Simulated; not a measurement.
# Collinear magnetic orders of hypothetical Gd2Te2As, part 2 of 2

Does hypothetical Gd2Te2As prefer parallel or opposed moments?

Plane-wave spin-polarised DFT; first run at PBE with U = 7.8 eV on Gd f; each input names its own settings.

So far, largest site moment (μB): step 4 (run 1 (ferro ++)) 7.29. The relaxed cell has a = 4.333, c = 15.660 Å (conventional setting).

In doubt: couplings from runs with rigid moments are approximate, which bears on exchange couplings and what follows from them.

### Step 5. Start 2: antiferro +−

Level of this step: PBE with U = 7.8 eV on Gd f; plane-wave spin-polarised DFT, collinear, default PAW files, self-consistent single point.

Opposed moments come next; the k mesh has the same density, so that energies compare.

File input.yaml:

```yaml
crystal:
  lattice:
    - [-2.1667132, 2.1667132, 7.82985735]
    - [2.1667132, -2.1667132, 7.82985735]
    - [2.1667132, 2.1667132, -7.82985735]
  atoms:
    - { symbol: Gd, position: [0.60207234, 0.60207234, 0.0], spin: 7.0 }
    - { symbol: Gd, position: [0.39792766, 0.39792766, 0.0], spin: -7.0 }
    - { symbol: As, position: [0.0, 0.0, 0.0] }
    - { symbol: Te, position: [0.75, 0.25, 0.5] }
    - { symbol: Te, position: [0.25, 0.75, 0.5] }
magnetization:
  spin_polarized: true
kpoints:
  mp_grid: { grid: [10, 10, 10] }
hamiltonian:
  xc: pbe
  hubbard: { sites: [{ species: Gd, l: f, u_eff: 7.8 }] }
scf:
  occupations: { method: fermi_dirac, width: 0.1 }
  lower_state_search: "off"
checkpoint:
  write: ground.run
  compress: false
  write_wavefunctions: false
  write_every: 100000
```

The run is started by

```bash
$ dft run input.yaml --threads 2 --pin off --max-ram 5120MiB --backend cpu --events-out ev --progress --plain --runs-dir out
```

Numbers of over 12 decimals in the logs are rounded to 6 here.

What it wrote:

```text
[...]
Crystal: 5 atoms, lattice volume = 147.034 Å³
Basis set: ecut = 420 eV, 2851 PW (Γ), FFT grids on a1+a3, a2+a3, a3
Bands: 59, of which v1, the nominal top of the filled ones, is band 42 counted from 1 (41 counted from 0)
Symmetry: 8 space group operations
[...]
k-points: 102 of 1000 (time reversal used)
[...]
Starting moments: Σ|m| = 14 μB on 2 of 5 sites
Starting magnetic order: antiferromagnet; an inversion exchanges its spin sublattices: spin-degenerate at every k-point
[...]
SCF iter   1: F=—  HF=-37478.992549 eV  |F-HF|=—  |Δ(HF+E_count)|=         —  Δρ=1.83e-1 (↑1.83e-1 ↓1.83e-1)  dr2=7.20e0  dr2_m=4.43e1  M=-0.000 μB ∫|m|=16.072 μB  β_m=1.00  ethr=3.10e-3  ⟨swp⟩=6.2  Hψ=45276  notcnv=0
[...]
SCF iter  16: F=-37483.533462 eV  HF=-37483.533462 eV  |F-HF|=8.00e-10  |Δ(HF+E_count)|=   3.25e-8  Δρ=2.06e-6 (↑2.06e-6 ↓2.06e-6)  dr2=2.19e-8  dr2_m=4.01e-9  M=-0.000 μB ∫|m|=14.718 μB  ethr=1.20e-10  ⟨swp⟩=3.0  Hψ=27271  notcnv=0
SCF 1 converged in 16 iterations: F = -37483.533462 eV  dr2 = 2.19e-8
[...]
SCF converged after 16 iterations
Magnetization: -0.0000 μB (41.5000 up, 41.5000 down)
Absolute magnetization: 14.7190 μB (∫|ρ↑−ρ↓|, with the PAW one-centre terms)
[...]
Per-site moments (μB) at R_I (Å): [(7.149081, 1.308402), (-7.149083, 1.308402), (8.013263679497794e-8, 1.425619), (7.512758236690435e-9, 1.263981), (7.512757828366422e-9, 1.263981)]
Free energy (F): -37483.533462 eV
[...]
Internal energy: -37483.443714 eV  (E = F + TS)
E sigma→0 (E₀):  -37483.488588 eV
Entropy (-TS):   -0.089748 eV (-17.950 meV/atom)
Fermi energy:    11.921628 eV
[...]
Occupation matrices written to <dir>
```

It took 2.1 min on 2 threads of Arm Neoverse V2, shared host; peak memory 1.6 GiB; 4.2 min of CPU time.

Site moment by atom:

```tsv
atom	site moment (μB)
Gd1	7.15
Gd2	-7.15
As3	0.00
Te4	0.00
Te5	0.00
```

The run ends antiferromagnetic, with moments up to 7.15 μB, 28.5 meV an atom above the first run in free energy.

### Step 6. Order 3, typed as antiferro q=(0,1/2,0) +−−+

Wavevectors q are in fractions of the reciprocal vectors of the first cell as typed.

This order needs a doubled cell of 10 atoms.

input.yaml, the sections that differ from step 5:

```yaml
crystal:
  lattice:
    - [-2.1667132, 2.1667132, 7.82985735]
    - [4.3334264, -4.3334264, 15.6597147]
    - [2.1667132, 2.1667132, -7.82985735]
  atoms:
    - { symbol: Gd, position: [0.60207234, 0.30103617, 0.0], spin: 7.0 }
    - { symbol: Gd, position: [0.60207234, 0.80103617, 0.0], spin: -7.0 }
    - { symbol: Gd, position: [0.39792766, 0.19896383, 0.0], spin: -7.0 }
    - { symbol: Gd, position: [0.39792766, 0.69896383, 0.0], spin: 7.0 }
    - { symbol: As, position: [0.0, 0.0, 0.0] }
    - { symbol: As, position: [0.0, 0.5, 0.0] }
    - { symbol: Te, position: [0.75, 0.125, 0.5] }
    - { symbol: Te, position: [0.75, 0.625, 0.5] }
    - { symbol: Te, position: [0.25, 0.375, 0.5] }
    - { symbol: Te, position: [0.25, 0.875, 0.5] }
kpoints:
  mp_grid: { grid: [10, 5, 10] }
# magnetization, hamiltonian, scf, checkpoint: as in step 5
```

What it wrote:

```text
basis.fft_grid_basis auto: the FFT boxes are laid along the combinations [[1, 0, 1], [0, 1, 2], [0, 0, 1]] of the cell's own vectors, 4.333, 8.667 and 8.408 Å long. The dense box has 30×60×60 points. Along the cell's own vectors, as sized, it would have 60×120×60, 4.00 times as many. Of the 4 symmetry operations that the crystal satisfies within crystal.symmetry.tolerance (time reversal apart; of a slab, those that k [...]
[...]
with nothing else changed it takes a maximum of at least 5.15 GiB, with nothing to spare, and 5.66 GiB leaves up to a tenth: --max-ram 5.66GiB where that set the maximum, else more of the term that did, and with no share typed, where 5.66 GiB is over 0.88 of the host's memory or its container's limit, a share of 0.88 or more that holds the maximum too (--max-ram-frac F), where one does; The budget is ten elevenths of [...]
```

It took 8.8 s on 2 threads; peak memory 1.8 GiB.

The run ended with an error.

The program's message: “Error: memory limit exceeded: the `scf loop` phase needs 5.14 GiB against the run's memory maximum of 5.00 GiB; largest carriers: wavefunctions 2.83 GiB, hubbard atomic tables 1.47 GiB, unmodelled-tai …”

The program's reason: memory limit exceeded: the `scf loop` phase needs 5.14 GiB against the run's memory maximum of 5.00 GiB.

### Step 7. Start 4: antiferro q=(0,0,1/2) +−−+

A self-consistent run from these starting moments shows which magnetic state they lead to.

The cell is doubled to 10 atoms to hold this order.

input.yaml, the sections that differ from step 6:

```yaml
crystal:
  lattice:
    - [-2.1667132, 2.1667132, 7.82985735]
    - [2.1667132, -2.1667132, 7.82985735]
    - [4.3334264, 4.3334264, -15.6597147]
  atoms:
    - { symbol: Gd, position: [0.60207234, 0.60207234, 0.0], spin: 7.0 }
    - { symbol: Gd, position: [0.60207234, 0.60207234, 0.5], spin: -7.0 }
    - { symbol: Gd, position: [0.39792766, 0.39792766, 0.0], spin: -7.0 }
    - { symbol: Gd, position: [0.39792766, 0.39792766, 0.5], spin: 7.0 }
    - { symbol: As, position: [0.0, 0.0, 0.0] }
    - { symbol: As, position: [0.0, 0.0, 0.5] }
    - { symbol: Te, position: [0.75, 0.25, 0.25] }
    - { symbol: Te, position: [0.75, 0.25, 0.75] }
    - { symbol: Te, position: [0.25, 0.75, 0.25] }
    - { symbol: Te, position: [0.25, 0.75, 0.75] }
kpoints:
  mp_grid: { grid: [10, 10, 5] }
# magnetization, hamiltonian, scf, checkpoint: as in step 6
```

What it wrote:

```text
[...]
Crystal: 10 atoms, lattice volume = 294.067 Å³
Basis set: ecut = 420 eV, 5749 PW (Γ)
Bands: 117, of which v1, the nominal top of the filled ones, is band 83 counted from 1 (82 counted from 0)
Symmetry: 8 space group operations
[...]
k-points: 93 of 500
[...]
Starting moments: Σ|m| = 28 μB on 4 of 10 sites
[...]
Free energy (F): -74967.072244 eV
[...]
Internal energy: -74966.892778 eV  (E = F + TS)
E sigma→0 (E₀):  -74966.982511 eV
Entropy (-TS):   -0.179466 eV (-17.947 meV/atom)
Fermi energy:    11.914260 eV
[...]
Occupation matrices written to <dir>
[key lines of the parts left out:]
SCF converged after 16 iterations
Magnetization: 0.0000 μB (83.0000 up, 83.0000 down)
```

It took 2.7 min on 2 threads; peak memory 4.1 GiB; 5.3 min of CPU time.

The run ends antiferromagnetic, with moments up to 7.15 μB, 28.0 meV an atom above the first run in free energy.

### Step 8. The states side by side

Lowest of the starts tried; no proof of the ground state. Ranking, by row:

```tsv
typed order	final state	order kept	energy over the lowest (meV an atom)	energy (meV a magnetic atom)	largest moment (μB)	net moment (μB a cell)	atoms
ferro ++	ferromagnetic	yes	0	0	7.288	14.77	5
antiferro q=(0,0,1/2) +--+	antiferromagnetic	yes	27.96	69.89	7.15	0	10
antiferro +-	antiferromagnetic	yes	28.49	71.22	7.149	0	5
```

### Step 9. Against a Heisenberg model

Couplings from a run on the lowest state (rigid moments), for some of the shells:

```tsv
pair	distance (Å)	mean J (meV)	range within the shell (meV)
Gd–Gd	3.20	53.5	0
Gd–Gd	4.33	0.370	0
Gd–Gd	5.39	0.272	0
Gd–Gd	5.55	0.143	0
Gd–Gd	6.13	-0.783	0
Gd–Gd	6.91	-1.17	0
Gd–Gd	8.27	-0.0626	0
Gd–Gd	8.41	0.0339	0
```

With E = −Σ J e·e over ordered pairs, summed pair by pair out to 11.44 Å, the orders cost (meV a magnetic atom):

```tsv
typed order	self-consistent	from the couplings
ferro ++	0.0	0.0
antiferro q=(0,0,1/2) +--+	69.9	102.5
antiferro +-	71.2	101.7
```

### Step 10. What came out

```
lowest state found                : ferromagnetic (typed ferro ++)
largest site moment in that state : 7.29 μB
net moment a cell in that state   : 14.8 μB
next state                        : antiferromagnetic, 69.9 meV a magnetic atom higher
```

In words: Of the runs that finished, the ferromagnetic state from the start «ferro ++» lies lowest, with moments up to 7.29 μB, 70 meV a magnetic atom below the next, an antiferromagnetic state. The moments on Gd change by no more than 2 % between the orders, so they keep their size. A coupling run on the lowest state with moments reads a negative rotation (-26 meV a cell at q = (0.20, -0.30, 0.30) of its cell, a point of a coarse mesh), so another order, collinear or not, may lie lower; for orders in the ranking the self-consistent energies outweigh this reading. The couplings rank the orders otherwise than the self-consistent runs; why was not tested. Not in the ranking, since the run did not finish: «antiferro q=(0,1/2,0) +−−+». Over both relaxations the volume changed by +26.6 %. The shortest Gd–Gd distance went from 3.72 to 3.20 Å.

Caveats: Only free energies at a smearing of 0.1 eV are compared; with states at the Fermi level the differences shift at zero width. Only the starts of this study were tried; further patterns, canted and longer-period orders are not in the ranking. The program's own search for lower states was off in the run that this rests on. The 4f shell is half filled, so it carries no orbital moment to first order.

[Logs and program files are shortened in this print: banners, set-up blocks, solver, clock and traceback lines can be left out without a mark of their own.]

[Logs are printed without paths, hosts, clocks, repeated set-up lines and the standing remarks that a program may print on its own settings, such as how far it seeks lower states.]

[Hosts, paths, dates, database ids (printed as entryN), source tags and the programs' standing remarks are cut or masked in the printed files.]

[Where a cell is said to come from a database of computed structures, the database is the Materials Project.]
